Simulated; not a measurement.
**Sc2S3 (Fddd) as a reference phase**

Aim: the relaxed structure and energy per atom of Sc2S3 (Fddd), a reference for formation energies.

Calculated with an electronic-structure code; plane-wave PAW DFT, r2SCAN; relaxation of a reference phase for chemical potentials; PAW set soft_1.

## 1. Starting point

The structure is orthorhombic, space group Fddd (No. 70). Conventional cell: a = 7.424 Å, b = 10.428 Å, c = 22.147 Å, α = 90.00°, β = 90.00°, γ = 90.00°. Nearest to Sc lie 6 S at 2.56 to 2.61 Å. Nearest to Sc lie 6 S at 2.57 to 2.61 Å. S has 4 Sc at 2.57 to 2.61 Å nearest. S has 4 Sc at 2.56 to 2.61 Å nearest. Farther neighbours and most contacts between anions are not listed.

## 2. Reference phase

Cell and atoms are relaxed together, until forces and stress fall under their thresholds.

Input file r2scan/input.yaml:

```yaml
crystal:
  lattice:
    - [0.0, 5.2139143, 11.0732817]
    - [3.7120175, 0.0, 11.0732817]
    - [3.7120175, 5.2139143, 0.0]
  atoms:
    - { symbol: Sc, position: [0.66641919, 0.66641919, 0.83358081] }
    - { symbol: Sc, position: [0.83358081, 0.83358081, 0.66641919] }
    - { symbol: Sc, position: [0.58358081, 0.58358081, 0.41641919] }
    - { symbol: Sc, position: [0.41641919, 0.41641919, 0.58358081] }
    - { symbol: Sc, position: [0.00222528, 0.00222528, 0.49777472] }
    - { symbol: Sc, position: [0.49777472, 0.49777472, 0.00222528] }
    - { symbol: Sc, position: [0.24777472, 0.24777472, 0.75222528] }
    - { symbol: Sc, position: [0.75222528, 0.75222528, 0.24777472] }
    - { symbol: S, position: [0.99032806, 0.50967194, 0.50967194] }
    - { symbol: S, position: [0.50967194, 0.99032806, 0.99032806] }
    - { symbol: S, position: [0.25967194, 0.74032806, 0.74032806] }
    - { symbol: S, position: [0.74032806, 0.25967194, 0.25967194] }
    - { symbol: S, position: [0.08418979, 0.5770587, 0.90653258] }
    - { symbol: S, position: [0.43221893, 0.90653258, 0.5770587] }
    - { symbol: S, position: [0.90653258, 0.43221893, 0.08418979] }
    - { symbol: S, position: [0.5770587, 0.08418979, 0.43221893] }
    - { symbol: S, position: [0.16581021, 0.6729413, 0.34346742] }
    - { symbol: S, position: [0.81778107, 0.34346742, 0.6729413] }
    - { symbol: S, position: [0.34346742, 0.81778107, 0.16581021] }
    - { symbol: S, position: [0.6729413, 0.16581021, 0.81778107] }
basis:
  ecutwfc: 500
  xc_grid: 2
hamiltonian:
  xc: r2scan
  pseudopotentials: { kind: paw, paw: { folder: soft_1 } }
kpoints:
  mp_grid: { grid: [5, 5, 5] }
scf:
  occupations: { method: fermi_dirac, width: 0.01 }
  max_iter: 150
output:
  forces: true
  stress: true
relax:
  f_tol: 0.01
  max_steps: 60
  cell: {}
checkpoint:
  write: "../r2scan.run"
  compress: false
  write_wavefunctions: false
  write_every: 100000
```

On the command line:

```bash
$ dft run input.yaml --threads 4 --pin off --max-ram 6594MiB --backend cpu --events-out ev --progress --plain --runs-dir out
```

Numbers of over 12 decimals in the logs are rounded to 6 here.

Log:

```text
[... repeated set-up lines and file paths are left out, and long positions are rounded to six places ...]
Engine: dft, aarch64-unknown-linux-gnu
Pseudopotentials: kind: paw
Pseudopotential: Sc, paw, valence charge 11, recommended cutoff 500 eV (meta_gga), soft_1/Sc.paw
Pseudopotential: S, paw, valence charge 6, recommended cutoff 500 eV (meta_gga), soft_1/S.paw
Functional definition: r2SCAN
  parameter k0 = 0.174
  parameter k1 = 0.065
  parameter a1 = 4.9479
  exchange = r2scan_x(k0 = k0, k1 = k1, a1 = a1)
  correlation = r2scan_c
Crystal: 20 atoms, lattice volume = 428.628 Å³
Basis set: ecut = 500 eV, 10895 PW (Γ), exchange–correlation on 180×180×96 points (8 copies of the dense FFT grid, shifted against one another)
Bands: 100, of which v1, the nominal top of the filled ones, is band 80 counted from 1 (79 counted from 0)
Symmetry: 8 space group operations
Space group: Fddd (ITA 70), of the structure as read, at distance tolerance 7.5e-5 Å
k-points: 27 of 125
Non-local potential: Sc, projectors of the file, l = 0: 3, l = 1: 2, l = 2: 3, l = 3: 1
Non-local potential: S, projectors of the file, l = 0: 2, l = 1: 2, l = 2: 1
PAW form: soft (Blöchl's): semilocal exchange-correlation on the pseudo side does not see the compensation charge
PAW frozen core: Sc, regenerated for the run's functional (the file was generated under x = pbe(κ = 0.804, μ = 0.219515), c = pbe(β = 0.066725))
PAW frozen core: S, regenerated for the run's functional (the file was generated under x = pbe(κ = 0.804, μ = 0.219515), c = pbe(β = 0.066725))
PAW one-centre angular grid: Sc, 590 points (default); XC on 224 Gauss nodes
PAW one-centre angular grid: S, 302 points (default); XC on 160 Gauss nodes
Initial density: superposition of atomic densities (chi_scale 0.1, normalization cell, long waves kept (reshape's long-wave potential 0.03 eV rms))
Initial wavefunctions: pseudopotential atomic-orbital guess
Functional: x = r2scan, c = r2scan; τ floored in thin density (d = 2e-4 eV/Å³)
SCF iter   1: F=—  HF=-28039.018066 eV  |F-HF|=—  |Δ(HF+E_count)|=         —  Δρ=3.38e-2  dr2=1.01e1  dr2_τ=2.41e-1  ethr=3.10e-3  ⟨swp⟩=7.0  Hψ=11087  notcnv=0  defer=90
preconditioner: auto → Resta (q_TF=auto, 2.315 Å⁻¹)  ε∞=6.4  [insulator: Δε(μ)=1.206 eV  Ē_g=7.540 eV  σ=0.010 eV  W_gap=1.00  n_scr=92 (ndim 8)  ℏωp=17.6 eV  f_vac=0.009  D(μ)=0.00/eV (n_scr^D=0)  ε∞_Penn≈6.4]
SCF iter   2: F=—  HF=-28038.592656 eV  |F-HF|=—  |Δ(HF+E_count)|=   4.25e-1  Δρ=1.95e-2  dr2=2.82e0  dr2_τ=3.58e-2  ethr=3.10e-3  ⟨swp⟩=2.4  Hψ=4265  notcnv=0  defer=381
SCF iter   3: F=—  HF=-28038.490903 eV  |F-HF|=—  |Δ(HF+E_count)|=   1.02e-1  Δρ=7.26e-3  dr2=3.79e-1  dr2_τ=3.55e-2  ethr=1.76e-3  ⟨swp⟩=2.3  Hψ=3749  notcnv=0  defer=192
automatic band count: iteration 3 solves 93 bands in place of 100: the levels show a gap, and the empty bands left out lie too high to hold charge; the band table lists the bands solved (type scf.n_extra_bands for more)
SCF iter   4: F=—  HF=-28038.469116 eV  |F-HF|=—  |Δ(HF+E_count)|=   2.18e-2  Δρ=2.44e-3  dr2=3.71e-2  dr2_τ=5.55e-4  ethr=2.37e-4  ⟨swp⟩=3.0  Hψ=3607  notcnv=0  defer=192
SCF iter   5: F=—  HF=-28038.475447 eV  |F-HF|=—  |Δ(HF+E_count)|=   6.33e-3  Δρ=5.39e-4  dr2=2.54e-3  dr2_τ=1.01e-4  ethr=2.32e-5  ⟨swp⟩=2.3  Hψ=3563  notcnv=0  defer=192
SCF iter   6: F=—  HF=-28038.476328 eV  |F-HF|=—  |Δ(HF+E_count)|=   8.81e-4  Δρ=2.39e-4  dr2=3.53e-4  dr2_τ=1.91e-5  ethr=1.59e-6  ⟨swp⟩=2.0  Hψ=3691  notcnv=0  defer=192
SCF iter   7: F=—  HF=-28038.476475 eV  |F-HF|=—  |Δ(HF+E_count)|=   1.47e-4  Δρ=9.54e-5  dr2=6.46e-5  dr2_τ=3.39e-6  ethr=2.20e-7  ⟨swp⟩=2.0  Hψ=4431  notcnv=0  defer=195
SCF iter   8: F=—  HF=-28038.476600 eV  |F-HF|=—  |Δ(HF+E_count)|=   1.25e-4  Δρ=2.34e-5  dr2=2.73e-6  dr2_τ=1.16e-7  ethr=4.04e-8  ⟨swp⟩=2.1  Hψ=3671  notcnv=0  defer=195
SCF iter   9: F=—  HF=-28038.476602 eV  |F-HF|=—  |Δ(HF+E_count)|=   2.13e-6  Δρ=6.56e-6  dr2=2.23e-7  dr2_τ=1.06e-8  ethr=1.71e-9  ⟨swp⟩=2.0  Hψ=3641  notcnv=0  defer=195
SCF iter  10: F=-28038.476602 eV  HF=-28038.476602 eV  |F-HF|=1.11e-9  |Δ(HF+E_count)|=   4.78e-8  Δρ=1.23e-6  dr2=6.00e-9  dr2_τ=3.82e-10  ethr=6.25e-11  ⟨swp⟩=5.0  Hψ=9166  notcnv=0
SCF 1 converged in 10 iterations: F = -28038.476602 eV  dr2 = 6.00e-9
  greatest PAW one-centre occupation: 0.998 electrons in one spin orbital (limit 2), on the Sc atom at site 7 (counted from 0), in its partial waves of l = 0
relax step   1: F+E_penalty+E_count = -28038.47660171 eV  Δ(F+E_penalty+E_count) = +0.000e0 eV  max|allowed force component| = 2.335e-2 eV/Å  Δτ_max = 0.0000 Å  P = -0.246 GPa  Ω = 428.628 Å³  (10 SCF iters, dr2 threshold 1.00e-7 eV, accepted)
[... the SCF cycles and remarks between the steps are left out from here to the last step ...]
relax step   2: F+E_penalty+E_count = -28038.47763314 eV  Δ(F+E_penalty+E_count) = -1.031e-3 eV  max|allowed force component| = 2.285e-2 eV/Å  Δτ_max = 0.0058 Å  P = +0.114 GPa  Ω = 427.332 Å³  energy of the carried Pulay correction = +2.422e-4 eV  (5 SCF iters, dr2 threshold 1.89e-7 eV, accepted)
relax step   3: F+E_penalty+E_count = -28038.47801484 eV  Δ(F+E_penalty+E_count) = -3.817e-4 eV  max|allowed force component| = 8.014e-3 eV/Å  Δτ_max = 0.0029 Å  P = +0.012 GPa  Ω = 427.569 Å³  energy of the carried Pulay correction = +1.978e-4 eV  (5 SCF iters, dr2 threshold 5.50e-8 eV, accepted)
Initial wavefunctions: pseudopotential atomic-orbital guess (no wavefunctions were taken with the density)
iter 1 solved again at ethr=9.73e-7 eV; its pass at ethr=3.10e-3 eV (dr2=1.56e-3 eV) is discarded
SCF iter   1: F=—  HF=-28038.477710 eV  |F-HF|=—  |Δ(HF+E_count)|=         —  Δρ=3.92e-6  dr2=6.53e-8  dr2_τ=3.32e-8  ethr=9.73e-7  ⟨swp⟩=5.3  Hψ=19187  notcnv=0
eigensolver tolerance schedule: the retry pair's looser diagonalisation over-reported the residual by 23842.72 of it (diagonalisation noise at an unbounded share of the residual, at the tolerance the schedule requests for it); [...]
SCF iter   2: F=—  HF=-28038.477814 eV  |F-HF|=—  |Δ(HF+E_count)|=   1.04e-4  Δρ=2.66e-6  dr2=2.52e-8  dr2_τ=5.82e-9  ethr=4.08e-11  ⟨swp⟩=3.9  Hψ=7412  notcnv=0
SCF iter   3: F=—  HF=-28038.477814 eV  |F-HF|=—  |Δ(HF+E_count)|=  4.44e-10  Δρ=1.68e-6  dr2=6.89e-9  dr2_τ=1.26e-9  ethr=1.58e-11  ⟨swp⟩=2.0  Hψ=3251  notcnv=0
SCF iter   4: F=—  HF=-28038.477814 eV  |F-HF|=—  |Δ(HF+E_count)|=   3.19e-9  Δρ=2.76e-7  dr2=4.93e-10  dr2_τ=4.56e-11  ethr=4.31e-12  ⟨swp⟩=2.0  Hψ=3996  notcnv=0
SCF iter   5: F=—  HF=-28038.477814 eV  |F-HF|=—  |Δ(HF+E_count)|=  2.11e-10  Δρ=2.41e-7  dr2=3.03e-10  dr2_τ=2.03e-11  ethr=1.00e-12  ⟨swp⟩=4.3  Hψ=8433  notcnv=0
SCF iter   6: F=-28038.477814 eV  HF=-28038.477814 eV  |F-HF|=2.91e-11  |Δ(HF+E_count)|=  3.27e-11  Δρ=9.79e-8  dr2=6.00e-11  dr2_τ=2.73e-12  ethr=1.00e-12  ⟨swp⟩=4.0  Hψ=7560  notcnv=0
SCF 4 converged in 6 iterations: F = -28038.477814 eV  dr2 = 6.00e-11
relax step   4: F+E_penalty+E_count = -28038.47781449 eV  Δ(F+E_penalty+E_count) = +2.004e-4 eV  max|allowed force component| = 8.024e-3 eV/Å  Δτ_max = 0.0000 Å  P = +0.011 GPa  Ω = 427.569 Å³  stress off target by 2.48e-2 GPa  SCF on the basis re-selected at this cell (its energy is not comparable with the rows above)  (6 SCF iters)
basis re-selected at this cell: Δ(F+E_penalty+E_count) = +2.004e-4 eV, ΔP = -0.000 GPa vs the last step (what re-selecting the basis moved, of the pressure what is left beyond the Pulay correction that the steps carried, after the strain that the cell walked [...]
SCF converged after 6 iterations
Free energy (F): -28038.477814 eV
Harris-Foulkes:  -28038.477814 eV  (|F-HF|=2.91e-11)
Internal energy: -28038.477814 eV  (E = F + TS)
E sigma→0 (E₀):  -28038.477814 eV
Fermi energy:    7.009248 eV
--- Per-component energies (eV) ---
  E_band       = -1639.178669
  E_kinetic    = 2928.885131
  E_local      = -9939.034092  (includes V_loc(G=0)·N_el)
  E_nonlocal   = 1525.627189
  E_hartree    = 3644.149406
  E_xc         = -1678.448605
  E_vxc        = -2006.221773  (∫ρ·V_xc dr)
  E_paw        = -15391.543519  (= ΣΔE_a)
  E_vpaw       = -1547.632933  (= ΣTr[D̂ρ^β])
  E_aug_tail   = 0.000158  (compensation charges beyond the density's cutoff)
  E_vtau       = 110.898596  (kinetic-family band-sum trace: ∫τ·v_τ [+ j·A + Jᵃ·Aᵃ] dr)
  E_ewald      = -9124.888352
  E_core_change = -3.225131  (= ΣΔE_core)
  E_smearing   = -0.000000  (= −TS)
  E_closure    = -0.000000  (closes the sum)
  Σ components = -28038.477814   (vs F -28038.477814, Δ=0.00e0)
--- Forces (eV/Å), atoms counted from 1 ---
  atom   1  Sc     0.00000000     0.00000000    -0.00118085
  atom   2  Sc     0.00000000    -0.00000000     0.00118085
  atom   3  Sc     0.00000000     0.00000000     0.00118085
  atom   4  Sc     0.00000000    -0.00000000    -0.00118085
  atom   5  Sc     0.00000000     0.00000000     0.00802399
  atom   6  Sc     0.00000000     0.00000000    -0.00802399
  atom   7  Sc     0.00000000     0.00000000    -0.00802399
  atom   8  Sc     0.00000000     0.00000000     0.00802399
  atom   9  S      0.00036159     0.00000000     0.00000000
  atom  10  S     -0.00036159     0.00000000     0.00000000
  atom  11  S     -0.00036159     0.00000000     0.00000000
  atom  12  S      0.00036159     0.00000000     0.00000000
  atom  13  S      0.00204660     0.00082617     0.00198359
  atom  14  S      0.00204660    -0.00082617    -0.00198359
  atom  15  S     -0.00204660     0.00082617    -0.00198359
  atom  16  S     -0.00204660    -0.00082617     0.00198359
  atom  17  S     -0.00204660    -0.00082617    -0.00198359
  atom  18  S     -0.00204660     0.00082617     0.00198359
  atom  19  S      0.00204660    -0.00082617     0.00198359
  atom  20  S      0.00204660     0.00082617    -0.00198359
  max |Σ_I F_I| component: 2.17e-18 eV/Å
--- Stress (GPa, compression-positive) ---
       -0.008362       0.000000       0.000000
        0.000000       0.017502       0.000000
        0.000000       0.000000       0.024829
  P = ⅓ Tr σ = 0.0113 GPa (0.113 kbar)
--- Relaxed structure (3 steps of the walk, 3 accepted, 1 SCFs on fresh bases) ---
  F+E_penalty+E_count = -28038.47781449 eV   max|allowed force component| = 8.024e-3 eV/Å   (the final SCF, on the basis selected at the relaxed cell)
  cell:  # Å, volume = 427.5694 Å³
    - [0.0, 5.211011, 11.059876]
    - [3.709406, 0.0, 11.059876]
    - [3.709406, 5.211011, 0.0]
  atoms:
    - { symbol: Sc, position: [0.666411, 0.666411, 0.833589] }
    - { symbol: Sc, position: [0.833589, 0.833589, 0.666411] }
    - { symbol: Sc, position: [0.583589, 0.583589, 0.416411] }
    - { symbol: Sc, position: [0.416411, 0.416411, 0.583589] }
    - { symbol: Sc, position: [0.002398, 0.002398, 0.497602] }
    - { symbol: Sc, position: [0.497602, 0.497602, 0.002398] }
    - { symbol: Sc, position: [0.247602, 0.247602, 0.752398] }
    - { symbol: Sc, position: [0.752398, 0.752398, 0.247602] }
    - { symbol: S, position: [0.990296, 0.509704, 0.509704] }
    - { symbol: S, position: [0.509704, 0.990296, 0.990296] }
    - { symbol: S, position: [0.259704, 0.740296, 0.740296] }
    - { symbol: S, position: [0.740296, 0.259704, 0.259704] }
    - { symbol: S, position: [0.084305, 0.576878, 0.906167] }
    - { symbol: S, position: [0.432650, 0.906167, 0.576878] }
    - { symbol: S, position: [0.906167, 0.432650, 0.084305] }
    - { symbol: S, position: [0.576878, 0.084305, 0.432650] }
    - { symbol: S, position: [0.165695, 0.673122, 0.343833] }
    - { symbol: S, position: [0.817350, 0.343833, 0.673122] }
    - { symbol: S, position: [0.343833, 0.817350, 0.165695] }
    - { symbol: S, position: [0.673122, 0.165695, 0.817350] }
```

Run time: 5 min. Hardware: 4 threads of Arm Neoverse N1, shared host; peak memory 2.5 GiB; 19 min of CPU time.

Relaxation path:

| step | energy less that of the first step (eV) | largest force component (eV/Å) | pressure (GPa) | volume (Å³) |
| --- | --- | --- | --- | --- |
| 1 | 0.0000 | 0.0234 | -0.25 | 428.63 |
| 2 | -0.0010 | 0.0228 | 0.11 | 427.33 |
| 3 | -0.0014 | 0.0080 | 0.01 | 427.57 |
| 4* | -0.0012 | 0.0080 | 0.01 | 427.57 |

Relaxation steps marked * repeat the geometry before them on a plane-wave basis chosen anew for their cell, so energy and pressure can jump there.

Forces are held to the 8 operations that the run works with; a distortion that breaks them can't arise in this run.

| conventional cell, symmetrised | before | after | change |
| --- | --- | --- | --- |
| a (Å) | 7.424 | 7.419 | -0.1 % |
| b (Å) | 10.428 | 10.422 | -0.1 % |
| c (Å) | 22.147 | 22.120 | -0.1 % |
| volume (Å³/atom) | 21.43 | 21.38 | -0.2 % |

Final coordinates:

```xyz
20
Lattice="0.0000 5.2110 11.0599 3.7094 0.0000 11.0599 3.7094 5.2110 0.0000" Properties=species:S:1:pos:R:3 pbc="T T T"
Sc    5.5641    7.8165   14.7409
Sc    5.5641    7.8165   18.4388
Sc    3.7094    5.2110   12.9088
Sc    3.7094    5.2110    9.2109
Sc    1.8547    2.6055    0.0530
Sc    1.8547    2.6055   11.0068
Sc    3.7094    5.2110    5.4769
Sc    3.7094    5.2110   16.6429
S     3.7814    7.8165   16.5898
S     7.3468    7.8165   16.5898
S     5.4921    5.2110   11.0599
S     1.9267    5.2110   11.0599
S     5.5012    5.1614    7.3126
S     5.5012    5.2607   14.8072
S     1.9176    5.1614   14.8072
S     1.9176    5.2607    7.3126
S     3.7723    2.6552    9.2772
S     3.7723    7.7669   12.8425
S     3.6465    2.6552   12.8425
S     3.6465    7.7669    9.2772
```

Numbers from this step:

* energy per atom on the program's zero: -1401.9239 eV

## 3. Results

```
formation energy from Sc (hcp) and S (Pnnm) : -2.217 eV/atom
volume per atom, start and end              : 21.43 and 21.38 Å³
cell vectors at the end, lengths            : 12.226, 11.665, 6.396 Å
```

**Reading.** The cell shrank by 0.2 % in volume. The energy per atom is on the program's own zero and has a meaning only in differences between runs alike.

[Logs are printed without paths, hosts, clocks, repeated set-up lines and the standing remarks that a program may print on its own settings, such as how far it seeks lower states.]

[Elemental Th, Pa, Ac and Ra were run at their measured lattice, without relaxation.]

[Hosts, paths, dates, database ids (printed as entryN), source tags and the programs' standing remarks are cut or masked in the printed files.]
